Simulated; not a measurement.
## Charge state +1 of V_La in LaOF (R-3m)

One charge state (+1) of a vacancy in LaOF (R-3m), run in a cell of 36 host atoms with 1 La taken out.

Main program and level: unnamed code; plane-wave PAW DFT, PBEsol and r2SCAN; relaxation and single points of a defect supercell at fixed charge in a uniform background.

## Step 1: Set-up

The cell holds 35 atoms: 11 La, 12 O and 12 F. Cell: a = 8.026 Å, b = 12.040 Å, c = 7.079 Å, α = 73.5°, β = 73.5°, γ = 60.0°. It derives from LaOF (space group R-3m). Nearest the centre at fractional (0.371, 0.581, 0.775): O9 at 2.38 Å, O26 at 2.40 Å, O14 at 2.40 Å, O8 at 2.40 Å, F34 at 2.56 Å, F28 at 2.56 Å, F16 at 2.56 Å, F11 at 2.59 Å. The cell carries charge +1.

Known beforehand: the electronic dielectric constant, (3.78, 3.78, 3.47), and the static one, (15.02, 15.02, 13.46), computed on the host (DFPT, PBEsol).

The cell's shortest repeat is 7.1 Å.

## Step 2: Relaxation, PBEsol

Each atom starts 0.05 Å or so off its site in a random direction. Forces are taken at one point at (¼, ¼, ¼). The cell holds 1 electron fewer than the neutral one, with a uniform background that keeps it neutral on the whole.

A first try with fixed occupations did not converge (104 cycles in all, 38 s). This run has a Fermi–Dirac width of 0.01 eV.

Contents of qp1.relax_smeared/input.yaml:

```yaml
crystal:
  lattice:
    - [-4.01323028, 6.95111876, 0.0]
    - [-12.03969085, 0.0, 0.0]
    - [-2.00661514, 1.15851979, 6.68937331]
  atoms:
    - { symbol: La, position: [0.12912111, 0.08608074, 0.22527337] }
    - { symbol: La, position: [0.37087889, 0.2472526, 0.77472663] }
    - { symbol: O, position: [0.1884472, 0.12563147, 0.86931681] }
    - { symbol: O, position: [0.3115528, 0.20770187, 0.13068319] }
    - { symbol: F, position: [0.06449263, 0.04299509, 0.6130442] }
    - { symbol: F, position: [0.43550737, 0.29033824, 0.3869558] }
    - { symbol: La, position: [0.12912111, 0.41941407, 0.22527337] }
    - { symbol: O, position: [0.1884472, 0.4589648, 0.86931681] }
    - { symbol: O, position: [0.3115528, 0.5410352, 0.13068319] }
    - { symbol: F, position: [0.06449263, 0.37632842, 0.6130442] }
    - { symbol: F, position: [0.43550737, 0.62367158, 0.3869558] }
    - { symbol: La, position: [0.12912111, 0.7527474, 0.22527337] }
    - { symbol: La, position: [0.37087889, 0.91391926, 0.77472663] }
    - { symbol: O, position: [0.1884472, 0.79229813, 0.86931681] }
    - { symbol: O, position: [0.3115528, 0.87436853, 0.13068319] }
    - { symbol: F, position: [0.06449263, 0.70966176, 0.6130442] }
    - { symbol: F, position: [0.43550737, 0.95700491, 0.3869558] }
    - { symbol: La, position: [0.62912111, 0.08608074, 0.22527337] }
    - { symbol: La, position: [0.87087889, 0.2472526, 0.77472663] }
    - { symbol: O, position: [0.6884472, 0.12563147, 0.86931681] }
    - { symbol: O, position: [0.8115528, 0.20770187, 0.13068319] }
    - { symbol: F, position: [0.56449263, 0.04299509, 0.6130442] }
    - { symbol: F, position: [0.93550737, 0.29033824, 0.3869558] }
    - { symbol: La, position: [0.62912111, 0.41941407, 0.22527337] }
    - { symbol: La, position: [0.87087889, 0.58058593, 0.77472663] }
    - { symbol: O, position: [0.6884472, 0.4589648, 0.86931681] }
    - { symbol: O, position: [0.8115528, 0.5410352, 0.13068319] }
    - { symbol: F, position: [0.56449263, 0.37632842, 0.6130442] }
    - { symbol: F, position: [0.93550737, 0.62367158, 0.3869558] }
    - { symbol: La, position: [0.62912111, 0.7527474, 0.22527337] }
    - { symbol: La, position: [0.87087889, 0.91391926, 0.77472663] }
    - { symbol: O, position: [0.6884472, 0.79229813, 0.86931681] }
    - { symbol: O, position: [0.8115528, 0.87436853, 0.13068319] }
    - { symbol: F, position: [0.56449263, 0.70966176, 0.6130442] }
    - { symbol: F, position: [0.93550737, 0.95700491, 0.3869558] }
  host:
    repeats: [2, 3, 1]
    atoms:
      - { symbol: La, position: [0.25824221, 0.25824221, 0.22527337] }
      - { symbol: La, position: [0.74175779, 0.74175779, 0.77472663] }
      - { symbol: O, position: [0.3768944, 0.3768944, 0.86931681] }
      - { symbol: O, position: [0.6231056, 0.6231056, 0.13068319] }
      - { symbol: F, position: [0.12898527, 0.12898527, 0.6130442] }
      - { symbol: F, position: [0.87101473, 0.87101473, 0.3869558] }
total_charge: 1
basis:
  ecutwfc: 420
  xc_grid: 2
hamiltonian:
  xc: pbesol
kpoints:
  mp_grid: { grid: [1, 1, 1], shift: [0.25, 0.25, 0.25] }
scf:
  occupations: { method: fermi_dirac, width: 0.01 }
  max_iter: 80
output:
  forces: true
  charged_corrections:
    epsilon: [3.78, 3.78, 3.47]
    static_epsilon: [15.02, 15.02, 13.46]
    defect_position: [0.370951, 0.580634, 0.774294]
relax:
  f_tol: 0.02
  max_steps: 80
  random_displacement: { amplitude: 0.05, seed: 7800 }
checkpoint:
  write: "../qp1.relax_smeared.run"
  compress: false
  write_wavefunctions: true
  write_every: 100000
```

Started as:

```sh
$ dft run input.yaml --threads 4 --pin off --max-ram 6594MiB --backend cpu --events-out ev --progress --plain --runs-dir out
```

Numbers of over 12 decimals in the logs are rounded to 6 here.

What it wrote:

```text
[... repeated set-up lines and file paths are left out, and long positions are rounded to six places ...]
Engine: dft, aarch64-unknown-linux-gnu
Pseudopotentials: kind: paw
Pseudopotential: La, paw, valence charge 11, recommended cutoff 420 eV (normal), La.paw
Pseudopotential: O, paw, valence charge 6, recommended cutoff 420 eV (normal), O.paw
Pseudopotential: F, paw, valence charge 7, recommended cutoff 420 eV (normal), F.paw
Functional definition: PBEsol
  exchange = pbesol_x
  correlation = pbesol_c
Crystal: 35 atoms, lattice volume = 559.829 Å³
Basis set: ecut = 420 eV, 10937 PW (Γ), exchange–correlation on 108×162×96 points (8 copies of the dense FFT grid, shifted against one another)
Bands: 173, of which v1, the nominal top of the filled ones, is band 138 counted from 1 (137 counted from 0)
Symmetry: 1 space group operations
k-points: 1
Non-local potential: La, projectors of the file, l = 0: 3, l = 1: 2, l = 2: 2, l = 3: 3
Non-local potential: O, projectors of the file, l = 0: 2, l = 1: 2, l = 2: 1
Non-local potential: F, projectors of the file, l = 0: 2, l = 1: 2, l = 2: 1
PAW form: soft (Blöchl's): semilocal exchange-correlation on the pseudo side does not see the compensation charge
PAW frozen core: La, regenerated for the run's functional, and the local potential with it (the file was generated under x = pbe(κ = 0.804, μ = 0.219515), c = pbe(β = 0.066725))
PAW frozen core: O, regenerated for the run's functional, and the local potential with it (the file was generated under x = pbe(κ = 0.804, μ = 0.219515), c = pbe(β = 0.066725))
PAW frozen core: F, regenerated for the run's functional, and the local potential with it (the file was generated under x = pbe(κ = 0.804, μ = 0.219515), c = pbe(β = 0.066725))
PAW one-centre angular grid: La, 590 points (default); XC on 64 Gauss nodes
PAW one-centre angular grid: O, 110 points (default); XC on 64 Gauss nodes
PAW one-centre angular grid: F, 110 points (default); XC on 64 Gauss nodes
Initial density: superposition of atomic densities (neutral atoms scaled as one to the charged cell's electrons: chi_scale 0, normalization atom), corrected by the library's trained network
Initial wavefunctions: pseudopotential atomic-orbital guess
Functional: x = pbesol(κ = 0.804, μ = 0.123457), c = pbesol(β = 0.046)
SCF iter   1: F=—  HF=-84177.006896 eV  |F-HF|=—  |Δ(HF+E_count)|=         —  Δρ=3.57e-2  dr2=1.35e1  ethr=1.77e-3  ⟨swp⟩=6.0  Hψ=688  notcnv=0  defer=11
preconditioner: auto → Resta (q_TF=auto, 2.425 Å⁻¹)  ε∞=4.8  [insulator: Δε(μ)=0.126 eV  Ē_g=12.813 eV  σ=0.010 eV  W_gap=1.00  n_scr=134 (ndim 8)  ℏωp=25.0 eV  f_vac=0.093  D(μ)=0.72/eV (n_scr^D=0)  ε∞_Penn≈4.8]
SCF iter   2: F=—  HF=-84179.456627 eV  |F-HF|=—  |Δ(HF+E_count)|=    2.45e0  Δρ=6.02e-2  dr2=2.67e1  ethr=1.77e-3  ⟨swp⟩=4.0  Hψ=403  notcnv=0  defer=28
SCF iter   3: F=—  HF=-84177.254611 eV  |F-HF|=—  |Δ(HF+E_count)|=    2.20e0  Δρ=4.47e-2  dr2=1.56e1  ethr=1.77e-3  ⟨swp⟩=3.0  Hψ=272  notcnv=0  defer=28
SCF iter   4: F=—  HF=-84176.290188 eV  |F-HF|=—  |Δ(HF+E_count)|=   9.64e-1  Δρ=2.90e-2  dr2=6.76e0  ethr=1.77e-3  ⟨swp⟩=3.0  Hψ=323  notcnv=0  defer=28
SCF iter   5: F=—  HF=-84176.080725 eV  |F-HF|=—  |Δ(HF+E_count)|=   2.09e-1  Δρ=2.52e-2  dr2=5.35e0  ethr=1.77e-3  ⟨swp⟩=2.0  Hψ=147  notcnv=0  defer=28
SCF iter   6: F=—  HF=-84175.945400 eV  |F-HF|=—  |Δ(HF+E_count)|=   1.35e-1  Δρ=2.43e-2  dr2=4.26e0  ethr=1.77e-3  ⟨swp⟩=1.0  Hψ=145  notcnv=0  defer=28
SCF iter   7: F=—  HF=-84175.864946 eV  |F-HF|=—  |Δ(HF+E_count)|=   8.05e-2  Δρ=2.03e-2  dr2=3.66e0  ethr=1.54e-3  ⟨swp⟩=1.0  Hψ=145  notcnv=0  defer=28
SCF iter   8: F=—  HF=-84175.839639 eV  |F-HF|=—  |Δ(HF+E_count)|=   2.53e-2  Δρ=1.70e-2  dr2=2.57e0  ethr=1.33e-3  ⟨swp⟩=1.0  Hψ=199  notcnv=0  defer=28
SCF iter   9: F=—  HF=-84175.838175 eV  |F-HF|=—  |Δ(HF+E_count)|=   1.46e-3  Δρ=2.37e-2  dr2=3.77e0  ethr=9.31e-4  ⟨swp⟩=1.0  Hψ=145  notcnv=0  defer=28
SCF iter  10: F=—  HF=-84175.863229 eV  |F-HF|=—  |Δ(HF+E_count)|=   2.51e-2  Δρ=1.78e-2  dr2=2.64e0  ethr=9.31e-4  ⟨swp⟩=1.0  Hψ=145  notcnv=0  defer=28
SCF iter  11: F=—  HF=-84175.829842 eV  |F-HF|=—  |Δ(HF+E_count)|=   3.34e-2  Δρ=1.44e-2  dr2=1.60e0  ethr=9.31e-4  ⟨swp⟩=1.0  Hψ=145  notcnv=0  defer=28
SCF iter  12: F=—  HF=-84175.811320 eV  |F-HF|=—  |Δ(HF+E_count)|=   1.85e-2  Δρ=1.44e-2  dr2=1.43e0  ethr=5.79e-4  ⟨swp⟩=2.0  Hψ=149  notcnv=0  defer=28
SCF iter  13: F=—  HF=-84175.790877 eV  |F-HF|=—  |Δ(HF+E_count)|=   2.04e-2  Δρ=8.89e-3  dr2=5.83e-1  ethr=5.16e-4  ⟨swp⟩=1.0  Hψ=145  notcnv=0  defer=28
SCF iter  14: F=—  HF=-84175.775047 eV  |F-HF|=—  |Δ(HF+E_count)|=   1.58e-2  Δρ=5.63e-3  dr2=2.77e-1  ethr=2.11e-4  ⟨swp⟩=1.0  Hψ=145  notcnv=0  defer=28
SCF iter  15: F=—  HF=-84175.769281 eV  |F-HF|=—  |Δ(HF+E_count)|=   5.77e-3  Δρ=2.63e-3  dr2=4.92e-2  ethr=1.00e-4  ⟨swp⟩=1.0  Hψ=199  notcnv=0  defer=28
SCF iter  16: F=—  HF=-84175.767815 eV  |F-HF|=—  |Δ(HF+E_count)|=   1.47e-3  Δρ=1.83e-3  dr2=2.37e-2  ethr=1.78e-5  ⟨swp⟩=3.0  Hψ=151  notcnv=0  defer=28
SCF iter  17: F=—  HF=-84175.767778 eV  |F-HF|=—  |Δ(HF+E_count)|=   3.74e-5  Δρ=1.57e-3  dr2=1.25e-2  ethr=8.59e-6  ⟨swp⟩=2.0  Hψ=279  notcnv=0  defer=28
SCF iter  18: F=—  HF=-84175.767075 eV  |F-HF|=—  |Δ(HF+E_count)|=   7.03e-4  Δρ=6.25e-4  dr2=3.08e-3  ethr=4.54e-6  ⟨swp⟩=2.0  Hψ=146  notcnv=0  defer=28
SCF iter  19: F=—  HF=-84175.767271 eV  |F-HF|=—  |Δ(HF+E_count)|=   1.97e-4  Δρ=3.84e-4  dr2=8.60e-4  ethr=1.11e-6  ⟨swp⟩=1.0  Hψ=145  notcnv=0  defer=28
SCF iter  20: F=—  HF=-84175.767245 eV  |F-HF|=—  |Δ(HF+E_count)|=   2.69e-5  Δρ=1.87e-4  dr2=2.41e-4  ethr=3.12e-7  ⟨swp⟩=1.0  Hψ=145  notcnv=0  defer=28
SCF iter  21: F=—  HF=-84175.767236 eV  |F-HF|=—  |Δ(HF+E_count)|=   8.53e-6  Δρ=1.41e-4  dr2=1.68e-4  ethr=8.73e-8  ⟨swp⟩=1.0  Hψ=145  notcnv=0  defer=28
SCF iter  22: F=—  HF=-84175.767225 eV  |F-HF|=—  |Δ(HF+E_count)|=   1.08e-5  Δρ=1.36e-4  dr2=1.26e-4  ethr=6.08e-8  ⟨swp⟩=1.0  Hψ=145  notcnv=0  defer=28
SCF iter  23: F=—  HF=-84175.767217 eV  |F-HF|=—  |Δ(HF+E_count)|=   8.64e-6  Δρ=6.76e-5  dr2=3.39e-5  ethr=4.55e-8  ⟨swp⟩=1.0  Hψ=145  notcnv=0  defer=28
SCF iter  24: F=-84175.767209 eV  HF=-84175.767216 eV  |F-HF|=7.08e-6  |Δ(HF+E_count)|=   7.67e-7  Δρ=3.48e-5  dr2=8.85e-6  ethr=3.62e-9  ⟨swp⟩=3.0  Hψ=505  notcnv=0
SCF 1 converged in 24 iterations: F = -84175.767209 eV  dr2 = 8.85e-6
  greatest PAW one-centre occupation: 0.973 electrons in one spin orbital (limit 2), on the La atom at site 29 (counted from 0), in its partial waves of l = 0
[...]
SCF iter   2: F=—  HF=-84177.531228 eV  |F-HF|=—  |Δ(HF+E_count)|=   1.01e-4  Δρ=1.94e-5  dr2=2.51e-6  ethr=2.00e-9  ⟨swp⟩=3.0  Hψ=347  notcnv=0  defer=26
SCF iter   3: F=—  HF=-84177.531228 eV  |F-HF|=—  |Δ(HF+E_count)|=   2.70e-8  Δρ=2.50e-5  dr2=2.86e-6  ethr=9.10e-10  ⟨swp⟩=1.0  Hψ=147  notcnv=0  defer=26
SCF iter   4: F=—  HF=-84177.531228 eV  |F-HF|=—  |Δ(HF+E_count)|=   1.19e-7  Δρ=1.30e-5  dr2=8.16e-7  ethr=9.10e-10  ⟨swp⟩=1.0  Hψ=147  notcnv=0  defer=26
SCF iter   5: F=—  HF=-84177.531228 eV  |F-HF|=—  |Δ(HF+E_count)|=   3.44e-8  Δρ=7.00e-6  dr2=4.08e-7  ethr=2.96e-10  ⟨swp⟩=1.0  Hψ=147  notcnv=0  defer=26
SCF iter   6: F=—  HF=-84177.531228 eV  |F-HF|=—  |Δ(HF+E_count)|=   8.76e-9  Δρ=5.55e-6  dr2=2.60e-7  ethr=1.48e-10  ⟨swp⟩=1.0  Hψ=147  notcnv=0  defer=26
SCF iter   7: F=—  HF=-84177.531228 eV  |F-HF|=—  |Δ(HF+E_count)|=   6.69e-9  Δρ=3.84e-6  dr2=1.04e-7  ethr=9.43e-11  ⟨swp⟩=1.0  Hψ=147  notcnv=0  defer=26
SCF iter   8: F=-84177.531228 eV  HF=-84177.531228 eV  |F-HF|=5.09e-8  |Δ(HF+E_count)|=   4.32e-9  Δρ=2.80e-6  dr2=5.84e-8  ethr=3.62e-11  ⟨swp⟩=3.0  Hψ=431  notcnv=0
SCF 10 converged in 8 iterations: F = -84177.531228 eV  dr2 = 5.84e-8
relax step  10: F+E_penalty+E_count = -84177.53122780 eV  Δ(F+E_penalty+E_count) = -4.773e-6 eV  max|allowed force component| = 1.154e-2 eV/Å  Δτ_max = 0.0000 Å  (8 SCF iters, accepted)
NSCF: frozen V_eff on 1 k-points
the band table was solved once a step of the walk had ended and its energy, with any forces and stress, was formed, with the checks that follow a solve (981 applications of the Hamiltonian). They found nothing against the state; [...]
SCF converged after 8 iterations
Free energy (F): -84177.531228 eV
Harris-Foulkes:  -84177.531228 eV  (|F-HF|=5.09e-8)
Internal energy: -84177.509025 eV  (E = F + TS)
E sigma→0 (E₀):  -84177.520126 eV
Entropy (-TS):   -0.022203 eV (-0.634 meV/atom)
Fermi energy:    6.922331 eV
--- Per-component energies (eV) ---
  E_band       = -723.119959
  E_kinetic    = 6676.500652
  E_local      = -15623.363661  (includes V_loc(G=0)·N_el)
  E_nonlocal   = 2542.151582
  E_hartree    = 5788.610442
  E_xc         = -3339.792629
  E_vxc        = -3958.118419  (∫ρ·V_xc dr)
  E_paw        = -62769.922496  (= ΣΔE_a)
  E_vpaw       = -1937.563700  (= ΣTr[D̂ρ^β])
  E_aug_tail   = 0.052854  (compensation charges beyond the density's cutoff)
  E_ewald      = -17454.543140
  E_core_change = 2.797371  (= ΣΔE_core)
  E_smearing   = -0.022203  (= −TS)
  E_closure    = -0.000000  (closes the sum)
  E_deformation_potential = 17.693667  (in the stress; not in F)
  Σ components = -84177.531228   (vs F -84177.531228, Δ=0.00e0)
--- Forces (eV/Å), atoms counted from 1 ---
  atom   1  La    -0.00141358     0.00102376     0.00128875
  atom   2  La     0.00006378    -0.00042835    -0.00195095
  atom   3  O      0.00788823     0.00745959     0.00351231
  atom   4  O     -0.00390009     0.00539552     0.00616446
  atom   5  F      0.00071764     0.00555142     0.00147138
  atom   6  F      0.00512296    -0.00239796    -0.00269927
  atom   7  La    -0.00022576     0.00105493     0.00042104
  atom   8  O      0.00308108    -0.00104557    -0.00923058
  atom   9  O     -0.01154451    -0.00046299    -0.00195006
  atom  10  F     -0.00461381     0.00198276     0.00024932
  atom  11  F      0.00020537    -0.00195886     0.00077761
  atom  12  La     0.00591139     0.00266650     0.00404225
  atom  13  La     0.00092665    -0.00072513    -0.00309732
  atom  14  O     -0.00276010    -0.00466534    -0.00818907
  atom  15  O     -0.00017057     0.00190629     0.00312574
  atom  16  F     -0.00370229     0.00071280     0.00299989
  atom  17  F      0.00180800     0.00099687    -0.00071481
  atom  18  La    -0.00209967    -0.00160199     0.00008623
  atom  19  La     0.00222371    -0.00754205     0.00346070
  atom  20  O      0.00061329    -0.00377776     0.00335755
  atom  21  O      0.00016224     0.00705447    -0.00288722
  atom  22  F     -0.00204404    -0.00487737    -0.00181886
  atom  23  F      0.00213326     0.00460010     0.00399895
  atom  24  La    -0.00445292    -0.00708143     0.00324397
  atom  25  La    -0.00383880    -0.00924165    -0.01076674
  atom  26  O     -0.00223494    -0.00254289    -0.00162719
  atom  27  O      0.00272014     0.00519110    -0.00019528
  atom  28  F      0.00313706     0.00035265    -0.00044891
  atom  29  F     -0.00188536     0.00331737     0.00082482
  atom  30  La    -0.00208458     0.00067954     0.00831490
  atom  31  La    -0.00112863     0.00257457     0.00126177
  atom  32  O      0.00413987    -0.00318370    -0.00004741
  atom  33  O     -0.00036303     0.00276614    -0.00526995
  atom  34  F      0.00767556    -0.00093055    -0.00114520
  atom  35  F     -0.00014166    -0.00290830     0.00363496
  max |Σ_I F_I| component: 1.98e-4 eV/Å
--- Charged-cell corrections in eV (Makov–Payne, q = +1.000 e, ε = [15.020, 15.020, 13.460]) ---
  F (periodic)     = -84177.531228  (uncorrected; the corrections below are reported, never added to it)
  E_corr1          = +0.166012  (monopole, q²α_M/2ε̄L, of the cell on which ε is isotropic)
  F Makov-Payne    = -84177.365216  (F + E_corr1; no measured alignment; for a localised charge, not one spread in a band: unchecked)
  no potential alignment in this run, which stands beside a crystal: run the host's input off dft write-host-input, and read the two finished runs by dft place-levels (neither reads a slab, a wire or a sheet, whose cell leaves a vacuum)
--- Band table (eV) ---
  k-point 0: bands = ["-22.2981", "-22.1855", "-22.1744", "-22.1667", [... 165 left out ...] "12.7925", "12.8078", "12.8163", "12.8266"]
--- Relaxed structure (10 steps of the walk, 9 accepted, 0 SCFs on fresh bases) ---
  F+E_penalty+E_count = -84177.53122780 eV   max|allowed force component| = 1.154e-2 eV/Å
  atoms:
    - { symbol: La, position: [0.128611, 0.088262, 0.223219] }
    - { symbol: La, position: [0.374862, 0.247631, 0.762551] }
    - { symbol: O, position: [0.188216, 0.126331, 0.865933] }
    - { symbol: O, position: [0.318943, 0.205835, 0.122672] }
    - { symbol: F, position: [0.062236, 0.043831, 0.610672] }
    - { symbol: F, position: [0.436604, 0.286959, 0.381134] }
    - { symbol: La, position: [0.131058, 0.420398, 0.224620] }
    - { symbol: O, position: [0.165094, 0.442335, 0.883513] }
    - { symbol: O, position: [0.309834, 0.538535, 0.147847] }
    - { symbol: F, position: [0.065395, 0.373913, 0.604188] }
    - { symbol: F, position: [0.441884, 0.628092, 0.361473] }
    - { symbol: La, position: [0.132714, 0.748795, 0.241948] }
    - { symbol: La, position: [0.370645, 0.912566, 0.770933] }
    - { symbol: O, position: [0.167777, 0.811607, 0.895240] }
    - { symbol: O, position: [0.313725, 0.878801, 0.130470] }
    - { symbol: F, position: [0.034451, 0.720962, 0.608909] }
    - { symbol: F, position: [0.429552, 0.963715, 0.383280] }
    - { symbol: La, position: [0.630755, 0.084815, 0.228107] }
    - { symbol: La, position: [0.866711, 0.250050, 0.764051] }
    - { symbol: O, position: [0.689613, 0.120790, 0.872025] }
    - { symbol: O, position: [0.812860, 0.206740, 0.125118] }
    - { symbol: F, position: [0.568785, 0.038605, 0.612710] }
    - { symbol: F, position: [0.941276, 0.290343, 0.376791] }
    - { symbol: La, position: [0.623277, 0.423136, 0.236140] }
    - { symbol: La, position: [0.870126, 0.583404, 0.767583] }
    - { symbol: O, position: [0.720166, 0.445494, 0.890743] }
    - { symbol: O, position: [0.813460, 0.545253, 0.132582] }
    - { symbol: F, position: [0.580610, 0.357550, 0.604315] }
    - { symbol: F, position: [0.939854, 0.620833, 0.382762] }
    - { symbol: La, position: [0.625220, 0.751205, 0.241181] }
    - { symbol: La, position: [0.875738, 0.908993, 0.772298] }
    - { symbol: O, position: [0.682094, 0.792674, 0.883727] }
    - { symbol: O, position: [0.810098, 0.874583, 0.134191] }
    - { symbol: F, position: [0.580058, 0.722957, 0.605388] }
    - { symbol: F, position: [0.936702, 0.961226, 0.381574] }
```

Wall time 87 s (4 threads of Arm Neoverse V1, shared host); peak memory 0.94 GiB; 5.4 min of CPU time.

Relaxation path:

| step | energy less that of the first step (eV) | largest force component (eV/Å) |
| --- | --- | --- |
| 1 | 0.0000 | 2.0821 |
| 2 | -1.1170 | 1.4924 |
| 3 | -1.6563 | 0.4220 |
| 4 | -1.7293 | 0.2195 |
| 5 | -1.7324 | 0.1680 |
| 6 | -1.7550 | 0.1157 |
| 7 | -1.7324 | 0.3486 |
| 8 | -1.7564 | 0.1493 |
| 9 | -1.7640 | 0.0115 |
| 10 | -1.7640 | 0.0115 |

Relaxation step 7 was tried and not accepted.

The atoms that moved most (Å, from the sites as typed, ahead of the random displacement, the mean shift of all atoms taken out):

| atom | dx | dy | dz | length |
| --- | --- | --- | --- | --- |
| O8 | 0.266 | -0.148 | 0.094 | 0.319 |
| O14 | -0.201 | -0.116 | 0.173 | 0.289 |
| O26 | -0.007 | 0.243 | 0.142 | 0.282 |
| F34 | -0.207 | 0.097 | -0.052 | 0.234 |
| F16 | -0.007 | -0.216 | -0.029 | 0.218 |
| F28 | 0.180 | 0.100 | -0.059 | 0.214 |
| F11 | -0.027 | 0.013 | -0.171 | 0.174 |
| La12 | 0.000 | 0.042 | 0.111 | 0.118 |

Final coordinates:

```xyz
35
Lattice="-4.0132 6.9511 0.0000 -12.0397 0.0000 0.0000 -2.0066 1.1585 6.6894" Properties=species:S:1:pos:R:3 pbc="T T T"
La   -2.0267    1.1526    1.4932
La   -6.0160    3.4891    5.1010
O    -4.0139    2.3115    5.7925
O    -4.0043    2.3591    0.8206
F    -2.0029    1.1401    4.0850
F    -5.9719    3.4764    2.5495
La   -6.0381    1.1712    1.5026
O    -7.7610    2.1712    5.9101
O    -8.0239    2.3250    0.9890
F    -5.9766    1.1545    4.0416
F   -10.0608    3.4904    2.4180
La  -10.0334    1.2028    1.6185
La  -14.0215    3.4695    5.1571
O   -12.2412    2.2034    5.9886
O   -12.1013    2.3319    0.8728
F   -10.0403    0.9449    4.0732
F   -14.0958    3.4299    2.5639
La   -4.0102    4.6487    1.5259
La   -8.0220    6.9098    5.1110
O    -5.9717    5.8038    5.8333
O    -6.0023    5.7952    0.8370
F    -3.9769    4.6635    4.0986
F    -8.0293    6.9794    2.5205
La   -8.0696    4.6060    1.5796
La  -12.0563    6.9376    5.1347
O   -10.0412    6.0379    5.9585
O   -10.0953    5.8081    0.8869
F    -7.8475    4.7360    4.0425
F   -12.0145    6.9765    2.5604
La  -12.0374    4.6254    1.6133
La  -16.0082    6.9821    5.1662
O   -14.0542    5.7651    5.9116
O   -14.0501    5.7866    0.8977
F   -12.2469    4.7334    4.0497
F   -16.0977    6.9532    2.5525
```

The largest force component ends at 0.0115 eV/Å, within the tolerance of 0.02 eV/Å. The energy fell by 1.76 eV, counted from the randomly displaced start.

Neighbours of the ideal centre at the end:

| atom | distance (Å) |
| --- | --- |
| O9 | 2.496 |
| O14 | 2.673 |
| O26 | 2.677 |
| O8 | 2.719 |
| F16 | 2.763 |
| F11 | 2.765 |
| F28 | 2.769 |
| F34 | 2.787 |

[end of part 1 of 2]

[Logs are printed without paths, hosts, clocks, repeated set-up lines and the standing remarks that a program may print on its own settings, such as how far it seeks lower states.]

[Hosts, paths, dates, database ids (printed as entryN), source tags and the programs' standing remarks are cut or masked in the printed files.]

[A defect's name tells the site on which it was built; relaxed atoms can leave that site.]

[For some hosts the program warned that the k-mesh of the response run may be too coarse for force constants and the static dielectric constant; such warnings are not shown here.]
